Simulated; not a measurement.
# The substitutional impurity Ru_Al in AlN (P6_3mc) at charge +2, part 2 of 2

One charge state (+2) of a substitutional impurity in AlN (P6_3mc), run in a cell of 72 host atoms with 1 Al taken out and 1 Ru put in.

Plane-wave PAW DFT, r2SCAN; relaxation and single points of a defect supercell at fixed charge in a uniform background.

So far: The starting structure; Relaxing the atoms, r2SCAN.

## (2) Relaxing the atoms, r2SCAN (continued)

Level of this step: plane-wave PAW DFT, r2SCAN; relaxation of all atoms of a defect supercell at fixed charge in a uniform background; PAW set soft_1.

The steps of the relaxation:

```csv
step,energy less that of the first step (eV),largest force component (eV/Å)
1,0.0000,2.9465
2,-2.2794,1.3655
3,-3.0643,0.8337
4,-2.5614,2.4368
5,-3.1241,0.1017
6,-3.1258,0.0830
7,-3.1263,0.0542
8,-3.1267,0.0207
9,-3.1269,0.0116
```

Relaxation step 4 was tried and not accepted.

The atoms that moved most (Å, from the sites as typed, ahead of the random displacement, the mean shift of all atoms taken out):

```csv
atom,dx,dy,dz,length
Ru34,0.038,-0.022,-0.123,0.131
Al33,0.029,-0.016,-0.088,0.094
Al26,0.003,-0.083,0.036,0.090
Al58,0.073,0.038,0.035,0.089
Al9,-0.023,-0.011,-0.074,0.078
Al41,-0.002,0.026,-0.073,0.077
Al42,-0.055,0.025,0.039,0.072
Al10,-0.049,0.035,0.038,0.072
```

The largest force component ends at 0.0116 eV/Å, within the tolerance of 0.02 eV/Å. The energy fell by 3.13 eV, counted from the randomly displaced start.

Neighbours of Ru34 at the end:

```csv
atom,distance (Å)
N35,1.869
N43,1.910
N11,1.910
N40,1.976
N36,2.908
Al33,3.033
Al41,3.056
Al9,3.056
```

## (3) Levels and charges at this geometry

Defect states can disperse in a cell of this size, so the energy is taken again at a 2×2×2 shifted mesh, on the relaxed structure. This run also reports how far each state near the gap is spread, and the spin density at the nuclei.

The sampling is now a 2×2×2 shifted mesh.

qp2_M1.point/input.yaml

```yaml
crystal:
  checkpoint: "../qp2_M1.relax.run"
  host: checkpoint
total_charge: 2
basis:
  ecutwfc: 500
  xc_grid: 2
hamiltonian:
  xc: r2scan
  pseudopotentials: { kind: paw, paw: { folder: soft_1 } }
kpoints:
  mp_grid: { grid: [2, 2, 2], shift: [0.5, 0.5, 0.5] }
magnetization:
  spin_polarized: true
  initial_magnetization: 1
  spin_locking: { lock_magnetization: hard }
scf:
  occupations: { method: fermi_dirac, width: 0.01 }
  max_iter: 80
output:
  forces: true
  eigenvalues: true
  charged_corrections:
    epsilon: [4.49, 4.49, 4.72]
    static_epsilon: [8.15, 8.15, 9.65]
    defect_position: [0.444444, 0.555556, 0.499602]
  eigenstates: { localisation: true }
  populations: true
  efg: {}
  band_densities: [{ bands: [v1, v1] }, { bands: [c1, c1] }]
  write_density: true
  write_potential: true
  volumetric_format: npy
checkpoint:
  read: "../qp2_M1.relax.run"
  write: "../qp2_M1.point.run"
  compress: false
  write_wavefunctions: false
  write_every: 100000
```

Run with:

```sh
> dft run input.yaml --threads 4 --pin off --max-ram 15073MiB --backend cpu --events-out ev --progress --plain --runs-dir out
```

Numbers of over 12 decimals in the logs are rounded to 6 here.

Log:

```text
[...]
crystal.checkpoint: the structure is that of <dir>, a `relax` run, at its step 9: its result, under r2scan at a charge of 2 e; 72 atoms read, 1 with a starting moment; crystal.structure_sha256 for this input is
Ru: output.efg is read without spin–orbit coupling, which moves field gradients at and beside such atoms by some per cent and up to a factor of two; PAW files take it under magnetization.noncollinear and magnetization.spin_orbit
[...]
Crystal: 72 atoms, lattice volume = 748.907 Å³
Basis set: ecut = 500 eV, 18913 PW (Γ), exchange–correlation on 144×144×150 points (8 copies of the dense FFT grid, shifted against one another)
Bands: 222, of which v1, the nominal top of the filled ones, is band 150 counted from 1 (149 counted from 0)
Symmetry: 1 space group operations
[...]
k-points: 4 of 8 (time reversal used)
[...]
Stability of the state it starts from, as read at its close in the collinear treatment: not read, because the mixer in use, unlike msr1, does not test its closes by its own steps (another_mixer); its run was given moments
Starting moments: Σ|m| = 1 μB on 1 of 72 sites; this step starts from the density that it was given
[...]
SCF iter  13: F=-38787.098671 eV  HF=-38787.098671 eV  |F-HF|=7.28e-10  |Δ(HF+E_count)|=   9.71e-9  Δρ=4.89e-7 (↑3.57e-7 ↓4.89e-7)  dr2=2.68e-9  dr2_τ=4.67e-11  dr2_m=2.31e-10  M=1.000 μB ∫|m|=1.151 μB  ethr=5.97e-12  ⟨swp⟩=7.0  Hψ=8623  notcnv=0
SCF 1 converged in 13 iterations: F = -38787.098671 eV  dr2 = 2.68e-9
[...]
this state was not tested for a lower state beside it, because the mixer in use, unlike msr1, does not test its closes by its own steps (another_mixer; see scf.mixing.algorithm and scf.lower_state_search)
SCF converged after 13 iterations
Magnetization: 1.0000 μB (150.0000 up, 149.0000 down)
Absolute magnetization: 1.1536 μB (∫|ρ↑−ρ↓|, with the PAW one-centre terms)
[...]
Per-site moments (μB) at R_I (Å): [(-1.3110618692623553e-5, 0.775267), (0.00288645, 0.770644), (-1.630663941487106e-5, 0.770495), [... 69 left out ...]
Free energy (F): -38787.098671 eV
[...]
Internal energy: -38787.098671 eV  (E = F + TS)
E sigma→0 (E₀):  -38787.098671 eV
Fermi energy:    8.224463 (↑ 8.612310, ↓ 8.224463) eV
[...]
--- Forces (eV/Å), atoms counted from 1 ---
  atom   1  Al     0.02500814    -0.01500038    -0.02258434
  atom   2  Al     0.07096110     0.03926906     0.01899861
  [... 8 atoms left out ...]
  atom  11  N     -0.00219160    -0.13072494     0.03760248
  [... 1 atom left out ...]
  atom  13  Al     0.02770317    -0.01691382    -0.01797820
  [... 20 atoms left out ...]
  atom  34  Ru    -0.08458595     0.05278098    -0.01650680
  atom  35  N      0.05516363    -0.02202259     0.02784890
  atom  36  N     -0.04312889     0.02870399     0.03200713
  atom  37  Al     0.02877908    -0.01631187    -0.02982602
  [... 2 atoms left out ...]
  atom  40  N     -0.03523045     0.01227849     0.01575075
  atom  41  Al     0.04349323    -0.00702301    -0.03803582
  [... 1 atom left out ...]
  atom  43  N      0.11481642     0.05487151     0.02158984
  [... 1 atom left out ...]
  atom  45  Al     0.02644855    -0.01368473    -0.01808792
  [... 27 atoms left out ...]
  max |Σ_I F_I| component: 1.36e-2 eV/Å
--- PAW observables at the nuclei: V_zz in 10²¹ V/m², potentials from the cell's mean, atoms counted from 1 ---
  [... 20 lines on atoms farther from the defect left out ...]
  atom  11  N  V_zz =    +4.781076   η = 0.6659   by run symmetry: allowed
            electrostatic potential = -515.359317 V   contact ρ = 1412.754339 e/Å³   contact ρ_s (e/Å³): all electrons +0.029892, valence +0.081319
  [... 2 lines on atoms farther from the defect left out ...]
  atom  13  Al V_zz =    +1.514949   η = 0.4837   by run symmetry: allowed
[...]
atom  34  Ru V_zz =   +17.096522   η = 0.0778   by run symmetry: allowed
[...]
atom  35  N  V_zz =    +3.889033   η = 0.2063   by run symmetry: allowed
[...]
atom  36  N  V_zz =    +1.197579   η = 0.0590   by run symmetry: allowed
[...]
atom  37  Al V_zz =    +1.841403   η = 0.3214   by run symmetry: allowed
[...]
atom  40  N  V_zz =    +5.197300   η = 0.5218   by run symmetry: allowed
[...]
atom  41  Al V_zz =    +2.602172   η = 0.3851   by run symmetry: allowed
[...]
atom  43  N  V_zz =    +4.772241   η = 0.6594   by run symmetry: allowed
[...]
atom  45  Al V_zz =    +1.517308   η = 0.4870   by run symmetry: allowed
[...]
F Makov-Payne    = n/a  (the rows are of the electrons' constant alone; dft place-levels tells what screens the charge)
[...]
--- Band table (eV; the first three rows and the last of 8) ---
[...]
[... further k-points left out ...]
--- Löwdin populations: 72 sites ---
  site symbol       q [e]    m [muB]
     0     Al      1.8431    -0.0001
     1     Al      1.8596     0.0076
  [... 8 atoms left out ...]
    10      N      5.8244     0.0446
  [... 1 atom left out ...]
    12     Al      1.8623     0.0009
  [... 20 atoms left out ...]
    33     Ru     14.7173     0.6567
    34      N      5.7956     0.0928
    35      N      6.0524    -0.0040
    36     Al      1.8617     0.0047
  [... 2 atoms left out ...]
    39      N      5.8508     0.0577
    40     Al      1.8632     0.0019
  [... 1 atom left out ...]
    42      N      5.8245     0.0453
  [... 1 atom left out ...]
    44     Al      1.8622     0.0009
  [... 27 atoms left out ...]
  spilling = 0.007921 (of n_electrons = 299.000000)
--- Band densities, each state counted as filled ---
  window                                       electrons  max residual (eV)  cut levels
  bands: [v1, v1]                    1.000000 + 1.000000             2.0e-4           0
  bands: [c1, c1]                    1.000000 + 1.000000             2.4e-4           0
```

It took 4.2 min on 4 threads of Arm Neoverse V1, shared host; peak memory 4.7 GiB; 16 min of CPU time.

Reading the cycles: dr2 is the Hartree energy of the density residual (eV), the measure of convergence; HF is the Harris–Foulkes estimate of the energy, which meets the free energy F at convergence.

Under r2SCAN at a 2×2×2 shifted mesh the largest force component on this structure is 0.13 eV/Å, so it isn't at rest in these settings.

From eigenstates.tsv, first k-point; energies on the run's zero. The participation number counts the atoms that a state is spread over, of 72; bands count from 0.

```csv
spin,band,energy (eV),occupation,participation,largest share on,share
down,143,6.636,1.00,31.7,N39,0.06
down,144,6.722,1.00,42.5,N36,0.04
down,145,6.824,1.00,34.9,N23,0.06
down,146,6.868,1.00,36.5,N56,0.05
down,147,6.951,1.00,38.5,N20,0.05
down,148,7.977,1.00,3.4,Ru34,0.52
down,149,8.478,0.00,3.2,Ru34,0.54
down,150,9.616,0.00,4.1,Ru34,0.45
down,151,9.752,0.00,4.0,Ru34,0.45
down,152,10.158,0.00,3.9,Ru34,0.47
down,153,13.185,0.00,59.1,Al18,0.04
up,144,6.707,1.00,42.6,N55,0.04
up,145,6.817,1.00,35.5,N31,0.06
up,146,6.849,1.00,36.2,N55,0.05
up,147,6.939,1.00,38.6,N24,0.05
up,148,7.357,1.00,6.4,Ru34,0.35
up,149,7.724,1.00,3.9,Ru34,0.48
up,150,9.454,0.00,4.1,Ru34,0.45
up,151,9.493,0.00,4.2,Ru34,0.44
up,152,9.961,0.00,4.0,Ru34,0.45
up,153,13.179,0.00,58.9,Al18,0.04
up,154,13.210,0.00,62.1,N43,0.03
```

Under r2SCAN at the first k-point of a 2×2×2 shifted mesh, the highest filled state is spin down, spread over 3 of 72 atoms, and the lowest empty one, 0.50 eV above it, is spin down, spread over 3 of 72 atoms.

Valence electrons by atom (Löwdin), nearest atoms first, with the excess over far atoms of the same element, which can also hold differences between inequivalent host sites (the log counts sites from 0):

```csv
atom,distance from the centre (Å),electrons,excess
Ru34,0.13,14.717,-
N40,1.85,5.851,-0.204
N43,1.92,5.825,-0.231
N11,1.93,5.824,-0.231
N35,1.94,5.796,-0.260
N36,3.04,6.052,-0.003
Al45,3.10,1.862,0.016
Al13,3.10,1.862,0.016
```

The largest moments in the atoms' spheres: Ru34 0.47, N35 0.07, N40 0.04, N43 0.03, N11 0.03, N64 0.01 μB.

Isotropic hyperfine couplings from the contact spin densities (Fermi contact term with core polarisation, no dipolar part), the largest:

```csv
atom,isotope,distance from the centre (Å),contact spin density (e/Å³),A (MHz)
Ru34,101Ru,0.13,-1.68,57.3
Al33,27Al,3.16,0.116,20.0
Al66,27Al,3.15,0.0958,16.5
Al2,27Al,3.16,0.0956,16.5
Al37,27Al,3.11,0.0490,8.5
Al41,27Al,3.14,0.0268,4.6
Al9,27Al,3.15,0.0254,4.4
N35,14N,1.94,0.0665,3.2
Al58,27Al,3.18,0.0131,2.3
N40,14N,1.85,0.0462,2.2
```

Spin density in the ac plane at fractional y = 0.556, through the centre, with atoms of Al and N and Ru within 0.45 Å of it.

Values in e/Å³, 13 rows by 16 columns, each cell a mean:
```
0.00 0.00 0.00 0.00 0.00 0.00 0.00 0.00 0.00 0.00 0.00 0.00 0.00 0.00 0.00 0.00
0.00 0.00 0.00 0.00 0.00 0.00 0.00 0.00 0.00 0.00 0.00 0.00 0.00 0.00 0.00 0.00
0.00 0.00 0.00 0.00 0.00 0.00 0.00 0.00 0.00 0.00 0.00 0.00 0.00 0.00 0.00 0.00
0.00 0.00 0.00 0.00 0.00 0.01 0.04 0.02 0.03 0.01 0.00 0.00 0.00 0.00 0.00 0.00
0.00 0.00 0.00 0.00 0.00 0.00 0.01 0.01 0.01 0.00 0.00 0.00 0.01 0.00 0.00 0.00
0.00 0.00 0.00 0.00 0.00 0.01 0.09 0.08 0.10 0.01 0.00 0.00 0.00 0.00 0.00 0.00
0.00 0.00 0.00 0.00 0.00 0.02 0.26 0.36 0.15 0.00 0.00 0.00 0.00 0.00 0.00 0.00
0.00 0.00 0.00 0.01 0.00 0.02 0.20 0.09 0.07 0.00 0.00 0.00 0.00 0.00 0.00 0.00
0.00 0.00 0.00 0.00 0.00 0.00 0.00 0.00 0.00 0.00 0.00 0.00 0.00 0.00 0.00 0.00
0.00 0.00 0.00 0.00 0.00 0.00 0.00 0.00 0.00 0.00 0.00 0.00 0.00 0.00 0.00 0.00
0.00 0.00 0.00 0.00 0.00 0.00 0.00 0.00 0.00 0.00 0.00 0.00 0.01 0.00 0.00 0.00
0.00 0.00 0.00 0.00 0.00 0.00 0.00 0.00 0.00 0.00 0.00 0.00 0.00 0.00 0.00 0.00
0.00 0.00 0.00 0.00 0.00 0.00 0.00 0.00 0.00 0.00 0.00 0.00 0.00 0.00 0.00 0.00
```
Columns run along a (9.3 Å), rows up along c (10.0 Å). Atoms in or near the plane, at fractional coordinates: Al at (0.11, 0.50), N at (0.11, 0.19), Al at (0.11, 0.00), N at (0.11, 0.69), Ru at (0.45, 0.49), N at (0.44, 0.19), Al at (0.44, 0.00), N at (0.44, 0.69), Al at (0.79, 0.50), N at (0.78, 0.19), Al at (0.78, 0.00), N at (0.78, 0.69).

Valence density in the ac plane at fractional y = 0.556, through the centre, with atoms of Al and N and Ru within 0.45 Å of it. It is the smooth field of the valence electrons, not physical close to the nuclei.

Ten steps, logarithmic in the rise over the least value, from '0' (0.05 × 1e0 e/Å³) to '9' (10.00 × 1e0 e/Å³), each cell a mean:
```
31001233321002333320002333
32101233321012333321012333
21001122211001222211011222
11000111110000111110001111
12222111111211111112221111
24554311124443211234543211
35776421246775321356765312
36776421246776311357775311
24665310135664211245654211
13443200124543200123432100
11111111136775311111111111
21000222258998422210001222
31001233358998533321002333
32111233346886433321012333
21001122223333222210011222
10000111111111111100001111
12222111112222111112221111
24554311134554211234543211
35776421246776321356765312
36776421246776321357775311
24665310135664211245654211
13443210013332100123432100
11111111111111111111111111
21000222220001222210001222
```
Columns run along a (9.3 Å), rows up along c (10.0 Å). Atoms in or near the plane, at fractional coordinates: Al at (0.11, 0.50), N at (0.11, 0.19), Al at (0.11, 0.00), N at (0.11, 0.69), Ru at (0.45, 0.49), N at (0.44, 0.19), Al at (0.44, 0.00), N at (0.44, 0.69), Al at (0.79, 0.50), N at (0.78, 0.19), Al at (0.78, 0.00), N at (0.78, 0.69).

Electrostatic potential energy in the ac plane at fractional y = 0.556, through the centre, with atoms of Al and N and Ru within 0.45 Å of it. With pseudopotentials it is smooth inside the atoms' cores, unlike the true potential.

Values in eV, 13 rows by 16 columns, each cell a mean:
```
  1   0  -1   3   9   5  -2   0  -1   9   8  -2   1  -2   6   9
 10   6   7  10  10  10   7   6   9  10  10   9   6   8  10  10
  8   9   9   7   3   6   9   9   8   4   4   9   9   9   5   3
  4 -26 -22   4   1   5 -13 -27  -1   3   3  -4 -30 -11   4   1
  7 -17 -14   8   9   9 -11 -25   1   9  10   1 -22  -6   9   9
  2  -1  -2   5  10   6 -12 -22  -5   8   9   1  -1  -2   6   9
 -3   7   2   0   8  -3 -41 -43 -32   4   7  -4   8   1   2   8
  6  -1   0   7   9   5 -17 -27  -8   8   9   4  -1   1   9  10
 10  10  10   9   8   8   9   8   9   8   8  10  10  10   9   8
  6  -3  -1   5  -1   4   0  -8   5   1   2   5  -6   3   3  -1
  4 -33 -29   5   5   6 -20 -36  -3   5   6  -6 -38 -16   7   6
  8  -3  -1   9  10   9   2  -3   6  10  10   5  -5   3  10  11
 -1   3   2   1  10   3  -1   5  -3   8   8  -3   5  -2   5  10
```
Columns run along a (9.3 Å; values clipped at the 3rd and 97th percentile), rows up along c (10.0 Å). Atoms in or near the plane, at fractional coordinates: Al at (0.11, 0.50), N at (0.11, 0.19), Al at (0.11, 0.00), N at (0.11, 0.69), Ru at (0.45, 0.49), N at (0.44, 0.19), Al at (0.44, 0.00), N at (0.44, 0.69), Al at (0.79, 0.50), N at (0.78, 0.19), Al at (0.78, 0.00), N at (0.78, 0.69).

From the caveats of place-levels on the r2SCAN run of this state at a 2×2×2 shifted mesh, each cut to its opening words:

- charge +2 (1 μB): it parts from the run that its charge is read beside by 2 carriers, of which the mean alone is read, by its potential at epsilon [4.49, 4.49, 4.72], taken for [...]
- charge +2 (1 μB): its alignment with the host at atomic sites is doubtful: the mean over the far sites moves by -0.0606 eV from their farther parts to their nearer, more than [...]
- charge +2 (1 μB): its displacements don't fall off away from the defect: farther atoms stand 0.011 Å off the host's places
- charge +2 (1 μB): flagged: stability check not made

## (4) Results

```json
{"charge": "+2", "total moment": "1.00 μB, locked in the input", "energy gained in the first finished relaxation of this state as set up": "3.13 eV, from the randomly displaced start", "largest displacement from the ideal sites": "0.13 Å", "neighbours of Ru34": "N 1.87, N 1.91, N 1.91, N 1.98, N 2.91, Al 3.03, Al 3.06, Al 3.06 Å", "correction by place-levels, image charge and alignment (r2SCAN)": "1.54 eV", "move of Ru34 off its site": "0.13 Å", "highest filled state at the first k-point": "spin down, spread over 3 of 72 atoms", "lowest empty state at the first k-point": "0.50 eV above it, spin down, spread over 3 of 72 atoms", "largest moment in an atom's sphere": "0.47 μB on Ru34", "largest contact hyperfine coupling": "57 MHz (101Ru, Ru34)"}
```

What this shows: At charge +2 the cell relaxes by 3.13 eV from its start (a figure that depends in part on that start) in its first finished relaxation; after the last one (r2SCAN) atoms stand up to 0.13 Å from the ideal sites; at the first k-point the highest filled state is spread over 3 of 72 atoms and the lowest empty one lies 0.50 eV above it. place-levels (r2SCAN) holds charge +2 at 1 μB (lowest) and 3 μB (0.75 eV over the lowest), and puts (+2/+1) at 0.45 eV above the valence top, with a gap of 4.88 eV. The energy fell by 3.127 eV from the randomly displaced start; against the sites as typed, Ru34 ends farthest off, by 0.13 Å, once the mean shift is taken out. Against a neutral run at the same places, place-levels reads the difference in charge as narrow (1.02 Å where it is widest against the cell, wide from 1.40 Å); the carrier so read can be that of either run. Keep in mind: r2SCAN makes the gap too small and tends to spread out bound carriers; spin–orbit coupling, which can matter with heavy atoms, is left out; force components of up to 0.13 eV/Å remain in a run at the final settings.

[Logs are printed without paths, hosts, clocks, repeated set-up lines and the standing remarks that a program may print on its own settings, such as how far it seeks lower states.]

[Hosts, paths, dates, database ids (printed as entryN), source tags and the programs' standing remarks are cut or masked in the printed files.]

[A defect's name tells the site on which it was built; relaxed atoms can leave that site.]

[For some hosts the program warned that the k-mesh of the response run may be too coarse for force constants and the static dielectric constant; such warnings are not shown here.]
